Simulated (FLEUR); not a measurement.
# Collinear magnetic orders of NiCl2 with FLEUR

A self-consistent run ends on one state, which hangs on the start. Several orders of NiCl2 are started in FLEUR and their energies compared.

Method: PBE with U = 6 eV on Ni d; all-electron FLAPW, Dirac cores, scalar-relativistic bands, in FLEUR MaX-R8.1.

The database entry behind the starting cell differs from later determinations by our own check (an axis about 1.8 % long against later determinations), so it need not match the best structure at ambient conditions.

## 1. The structure

The structure is trigonal, space group R-3m (No. 166). The conventional cell has a = 3.543 Å, b = 3.543 Å, c = 17.335 Å, α = 90.00°, β = 90.00°, γ = 120.00°. Nearest to Ni lie 6 Cl at 2.50 Å. Nearest to Cl lie 3 Ni at 2.50 Å. Farther neighbours and most contacts between anions are not listed.

## 2. Order 1, typed as ferro +

The parallel start comes first: it shows whether parallel moments hold. The U counters the self-interaction that shrinks the moments of a localised shell.

inpgen writes inp.xml from crystal.txt; cutoffs, mixing, functional, smearing and local orbitals are then set in the file. The k list default-1 (kpts.xml, not shown) is a Γ-centred 8×8×8 mesh; where the ranks do not divide the number of points, some are split in two of half the weight.

inp.xml

```
<?xml version="1.0" encoding="UTF-8" standalone="no"?>
<fleurInput fleurInputVersion="0.39">
   <comment>
      NiCl2
   </comment>
   <calculationSetup>
      <cutoffs Kmax="4.12" Gmax="12.4" GmaxXC="12.4" numbands="0"/>
      <scfLoop itmax="120" minDistance="0.0001" maxIterBroyd="15" imix="Anderson" alpha="0.05" precondParam="0.0" spinf="2.0" sdNocoIR="T"/>
      <coreElectrons ctail="T" frcor="F" kcrel="0" coretail_lmax="0"/>
      <xcFunctional name="pbe" relativisticCorrections="F"/>
      <magnetism jspins="2"/>
      <soc l_soc="F" theta="0.0" phi="0.0" spav="F"/>
      <expertModes spex="0" secvar="F"/>
      <geometryOptimization l_f="F" forcealpha="1.0" forcemix="BFGS" epsdisp="0.00001" epsforce="0.00001"/>
      <ldaU l_linMix="F" mixParam="0.05" spinf="1.0"/>
   </calculationSetup>
   <cell>
      <bzIntegration valenceElectrons="32.0" mode="hist" fermiSmearingEnergy="0.00183747">
         <kPointListSelection listName="default-1"/>
         <xi:include xmlns:xi="http://www.w3.org/2001/XInclude" href="kpts.xml"> </xi:include>
      </bzIntegration>
      <xi:include xmlns:xi="http://www.w3.org/2001/XInclude" href="sym.xml"> </xi:include>
      <bulkLattice scale="1.0">
         <bravaisMatrix>
            <row-1>    3.3476498297288999     1.9327665303854720    10.9194674565840089</row-1>
            <row-2>   -3.3476498297288999     1.9327665303854720    10.9194674565840089</row-2>
            <row-3>    0.0000000000000000    -3.8655330606386631    10.9194674566029057</row-3>
         </bravaisMatrix>
      </bulkLattice>
   </cell>
   <atomSpecies>
      <species name="Nickel (Ni2.001" element="Ni" atomicNumber="28">
         <mtSphere radius="2.79" gridPoints="923" logIncrement="0.013"/>
         <atomicCutoffs lmax="10" lnonsphr="8"/>
         <electronConfig flipSpins="F">
            <coreConfig>(1s1/2) (2s1/2) (2p1/2) (2p3/2)</coreConfig>
            <valenceConfig>(3s1/2) (3p1/2) (3p3/2) (4s1/2) (3d3/2) (3d5/2)</valenceConfig>
            <stateOccupation state="(3d3/2)" spinUp="2.0" spinDown="1.2"/>
            <stateOccupation state="(3d5/2)" spinUp="3.0" spinDown="1.8"/>
         </electronConfig>
         <energyParameters s="4" p="4" d="3" f="4"/>
         <ldaU l="2" U="6.0" J="0.0" l_amf="F"/>
         <lo type="SCLO" l="0" n="3" eDeriv="0"/>
         <lo type="SCLO" l="1" n="3" eDeriv="0"/>
      </species>
      <species name="Chlorine (Cl)" element="Cl" atomicNumber="17">
         <mtSphere radius="1.82" gridPoints="603" logIncrement="0.019"/>
         <atomicCutoffs lmax="8" lnonsphr="6"/>
         <electronConfig flipSpins="F">
            <coreConfig>(1s1/2) (2s1/2) (2p1/2) (2p3/2)</coreConfig>
            <valenceConfig>(3s1/2) (3p1/2) (3p3/2)</valenceConfig>
            <stateOccupation state="(3p1/2)" spinUp="0.833333" spinDown="0.833333"/>
            <stateOccupation state="(3p3/2)" spinUp="1.666667" spinDown="1.666667"/>
         </electronConfig>
         <energyParameters s="3" p="3" d="3" f="4"/>
      </species>
   </atomSpecies>
   <atomGroups>
      <atomGroup species="Nickel (Ni2.001">
         <relPos label="                   1">.0000000000 .0000000000 .0000000000</relPos>
         <force calculate="T" relaxXYZ="TTT"/>
      </atomGroup>
      <atomGroup species="Chlorine (Cl)">
         <relPos label="                   2">1.000/4.000 1.000/4.000 1.000/4.000</relPos>
         <relPos label="                   3">-1.000/4.000 -1.000/4.000 -1.000/4.000</relPos>
         <force calculate="T" relaxXYZ="TTT"/>
      </atomGroup>
   </atomGroups>
   <output dos="F" band="F" slice="F">
      <bandDOS minEnergy="-.5*Htr" maxEnergy="0.5*Htr" sigma="0.015" storeEVData="T"/>
      <plotting iplot="0" polar="F">
         <plot TwoD="T" vec1="  1.0  0.0  0.0" vec2="  0.0  1.0  0.0" vec3="  0.0  0.0  1.0" zero="  0.0  0.0  0.0" file="plot"/>
      </plotting>
      <moessbauerParams electricFieldGradient="F" isomerShift="F" coreHyperfine="F" valenceHyperfine="F"/>
   </output>
</fleurInput>
```

crystal.txt

```
NiCl2
&input film=F cartesian=F /
1.77150000000  1.02277600189  5.77833333330
-1.77150000000  1.02277600189  5.77833333330
0.00000000000  -2.04555200371  5.77833333331
1.8897261246
1.0 1.0 1.0

3
28 0.00000000000  0.00000000000  0.00000000000 : 2.001
17 0.25000000000  0.25000000000  0.25000000000
17 0.75000000000  0.75000000000  0.75000000000

&kpt div1=8 div2=8 div3=8 gamma=T /
```

The run is started by

```bash
> OMP_NUM_THREADS=1 inpgen -f crystal.txt > inpgen.log  # inp.xml is then edited as shown
> OMP_NUM_THREADS=1 mpirun -n 8 fleur_MPI > fleur.log
```

What it wrote:

```text
Welcome to FLEUR        (www.flapw.de)
      MaX-Release 8.1          (www.max-centre.eu)

 ========== k-point set info ==========
 Selected k-point list: default-1
 k-point list type: mesh
 0 x 0 x 0
 Number of k points: 72

 ------------Calculation Setup---------------------------
 Number of MPI-tasks      :            8
 Number of PE/node        :            8
 Number of OMP-threads    :            1
 k-points in parallel     :            8
 pe's per k-point         :            1
 No of k-point loops      :            9
 Eigenvalue solver        :       lapack
 Number of basis functions:          536
 Approximate size of matrices (H+S) per k-point:         0.004 GB
 --------------------------------------------------------
 no density matrix found ... skipping LDA+U
 Reset of history
 Iteration:     1   Distance:      17.64259844 me/bohr^3
 Iteration:     2   Distance:      18.37276019 me/bohr^3
 Iteration:     3   Distance:      17.57035847 me/bohr^3
 Iteration:     4   Distance:      10.97350417 me/bohr^3
 Iteration:     5   Distance:       4.32476192 me/bohr^3
 Iteration:     6   Distance:       1.96955259 me/bohr^3
 Iteration:     7   Distance:       1.12014200 me/bohr^3
 Iteration:     8   Distance:       1.58084598 me/bohr^3
 Iteration:     9   Distance:       0.54702949 me/bohr^3
 Iteration:    10   Distance:       0.35191460 me/bohr^3
 Iteration:    11   Distance:       0.30459687 me/bohr^3
 Iteration:    12   Distance:       0.23603933 me/bohr^3
 Iteration:    13   Distance:       0.15108397 me/bohr^3
 Iteration:    14   Distance:       0.09641526 me/bohr^3
 Iteration:    15   Distance:       0.03691603 me/bohr^3
 Iteration:    16   Distance:       0.01711743 me/bohr^3
 Iteration:    17   Distance:       0.01660078 me/bohr^3
 Iteration:    18   Distance:       0.01235960 me/bohr^3
 Iteration:    19   Distance:       0.01019070 me/bohr^3
 Iteration:    20   Distance:       0.00853262 me/bohr^3
 Iteration:    21   Distance:       0.00398288 me/bohr^3
 Iteration:    22   Distance:       0.00291033 me/bohr^3
 Iteration:    23   Distance:       0.00116702 me/bohr^3
 Iteration:    24   Distance:       0.00032233 me/bohr^3
 Iteration:    25   Distance:       0.00025599 me/bohr^3
 Iteration:    26   Distance:       0.00003997 me/bohr^3

 ********************************************************************
 Run finished successfully
 Stop message:
   all done
 ********************************************************************

--- out.xml (last complete iteration) ---
<iteration numberForCurrentRun="   26" overallNumber="   26">
         [... left out ...]
         <bandgap value="2.9343610041" units="eV"/>
         <sumValenceSingleParticleEnergies value="-23.1525216875" units="Htr"/>
         <FermiEnergy value="0.0733188956" units="Htr"/>
         <valenceDensity>
            <mtCharges spin="1">
               <mtCharge atomType="1" total="9.6818988" s="1.2525315" p="3.2988131" d="5.0572999" f="0.0510497"/>
               <mtCharge atomType="2" total="2.2483148" s="0.7131734" p="1.5283934" d="0.0062117" f="0.0004476"/>
            </mtCharges>
            <mtCharges spin="2">
               <mtCharge atomType="1" total="7.9642924" s="1.2456458" p="3.2959883" d="3.3523935" f="0.0495585"/>
               <mtCharge atomType="2" total="2.1523260" s="0.7099061" p="1.4365088" d="0.0054950" f="0.0003475"/>
            </mtCharges>
            <spinDependentCharge spin="1" total="17.0000000" interstitial="2.8214716" mtSpheres="14.1785284"/>
            <spinDependentCharge spin="2" total="15.0000000" interstitial="2.7310557" mtSpheres="12.2689443"/>
            <totalCharge value="32.0000000000"/>
         </valenceDensity>
         [... left out ...]
         <allElectronCharges>
            <spinDependentCharge spin="1" total="32.0000000" interstitial="2.8217244" mtSpheres="29.1782756"/>
            <spinDependentCharge spin="2" total="30.0000000" interstitial="2.7313077" mtSpheres="27.2686923"/>
            <totalCharge value="61.9999999915"/>
         </allElectronCharges>
         <magneticMomentsInMTSpheres units="muBohr">
            <globalMagMoment atomType="1" vec="0.00000   0.00000   1.71761"/>
            <localMagMoment atomType="1" vec="0.00000   0.00000   1.71761"/>
            <globalMagMoment atomType="2" vec="0.00000   0.00000   0.09599"/>
            <localMagMoment atomType="2" vec="0.00000   0.00000   0.09599"/>
         </magneticMomentsInMTSpheres>
         <moessbauerParams unitsHFF="kG" unitsIS="e/bohr^3" unitsEFG="Htr/bohr^2">
         </moessbauerParams>
         <totalEnergy value="    -2443.8526752880" units="Htr">
            <sumOfEigenvalues value="    -1399.7110514040">
               <coreElectrons value="-1376.5585297164"/>
               <valenceElectrons value="-23.1525216875"/>
            </sumOfEigenvalues>
            <densityCoulombPotentialIntegral value="-3716.0639129793"/>
            <densityEffectivePotentialIntegral value="-3871.5122807276"/>
            <chargeDenXCDenIntegral value="-119.9336846082"/>
            <FockExchangeEnergyValence value="0.0000000000"/>
            <FockExchangeEnergyCore value="0.0000000000"/>
            <atomTypeDependentContributions atomType="1">
               <electronNucleiInteractionDifferentMTs value="1826.8443077816"/>
               <MadelungTerm value="-4.6581576463"/>
            </atomTypeDependentContributions>
            <atomTypeDependentContributions atomType="2">
               <electronNucleiInteractionDifferentMTs value="1082.8052072852"/>
               <MadelungTerm value="-24.2763010861"/>
            </atomTypeDependentContributions>
            <dftUCorrection value="-0.8957102854"/>
            <tkbTimesEntropy value="0.0000000000"/>
            <freeEnergy value="-2443.8526752880"/>
            <extrapolationTo0K value="-2443.8526752880"/>
         </totalEnergy>
         <ldaUDensityMatrix>
            <densityMatrixFor spin="1" atomType="1" uIndex="1" l="2" U="6.00000000" J="0.00000000">
               (+1.00840,+0.00000) (+0.00000,+0.00000) (+0.00000,+0.00000) (+0.00000,-0.02320) (+0.00000,+0.00000)
               (+0.00000,+0.00000) (+1.02427,+0.00000) (+0.00000,+0.00000) (+0.00000,+0.00000) (+0.00000,+0.02320)
               (+0.00000,+0.00000) (+0.00000,+0.00000) (+0.99196,+0.00000) (+0.00000,+0.00000) (+0.00000,+0.00000)
               (+0.00000,+0.02320) (+0.00000,+0.00000) (+0.00000,+0.00000) (+1.02427,+0.00000) (+0.00000,+0.00000)
               (+0.00000,+0.00000) (+0.00000,-0.02320) (+0.00000,+0.00000) (+0.00000,+0.00000) (+1.00840,+0.00000)
            </densityMatrixFor>
            <densityMatrixFor spin="2" atomType="1" uIndex="1" l="2" U="6.00000000" J="0.00000000">
               (+0.72892,+0.00000) (+0.00000,+0.00000) (+0.00000,+0.00000) (+0.00000,+0.37279) (+0.00000,+0.00000)
               (+0.00000,+0.00000) (+0.45292,+0.00000) (+0.00000,+0.00000) (+0.00000,+0.00000) (+0.00000,-0.37279)
               (+0.00000,+0.00000) (+0.00000,+0.00000) (+0.98871,+0.00000) (+0.00000,+0.00000) (+0.00000,+0.00000)
               (+0.00000,-0.37279) (+0.00000,+0.00000) (+0.00000,+0.00000) (+0.45292,+0.00000) (+0.00000,+0.00000)
               (+0.00000,+0.00000) (+0.00000,+0.37279) (+0.00000,+0.00000) (+0.00000,+0.00000) (+0.72892,+0.00000)
            </densityMatrixFor>
         </ldaUDensityMatrix>
         <ldaUDensityMatrixConvergence>
            <distance spin="1" distance="0.000000"/>
            <distance spin="2" distance="0.000001"/>
         </ldaUDensityMatrixConvergence>
         <densityConvergence units="me/bohr^3">
            <chargeDensity spin="1" distance="0.0000245283"/>
            <chargeDensity spin="2" distance="0.0000232741"/>
            <overallChargeDensity distance="0.0000399701"/>
            <spinDensity distance="0.0000262493"/>
         </densityConvergence>
      </iteration>
```

It took 59 s on 8 MPI ranks of Intel Xeon Platinum 8488C (Sapphire Rapids), shared host; peak memory 0.61 GiB.

Spin moment in the muffin-tin sphere by atom:

```csv
atom,spin moment in the muffin-tin sphere (μB)
Ni1,1.72
Cl2,0.10
Cl3,0.10
```

Read from the output:

| Property | Result |
| --- | --- |
| free energy | -66500.6191 eV |
| program's band gap on this mesh (in a metal only a level spacing) | 2.934 eV |
| magnetization | 2 μB |
| final state | ferromagnetic |

After 26 cycles the largest moment stands at 1.72 μB.

(Continued in part 2 of 3.)

[Logs and program files are shortened in this print: banners, set-up blocks, solver, clock and traceback lines can be left out without a mark of their own.]

[Logs are printed without paths, hosts, clocks, repeated set-up lines and the standing remarks that a program may print on its own settings, such as how far it seeks lower states.]

[Hosts, paths, dates, database ids (printed as entryN), source tags and the programs' standing remarks are cut or masked in the printed files.]

[Where a cell is said to come from a database of computed structures, the database is the Materials Project.]
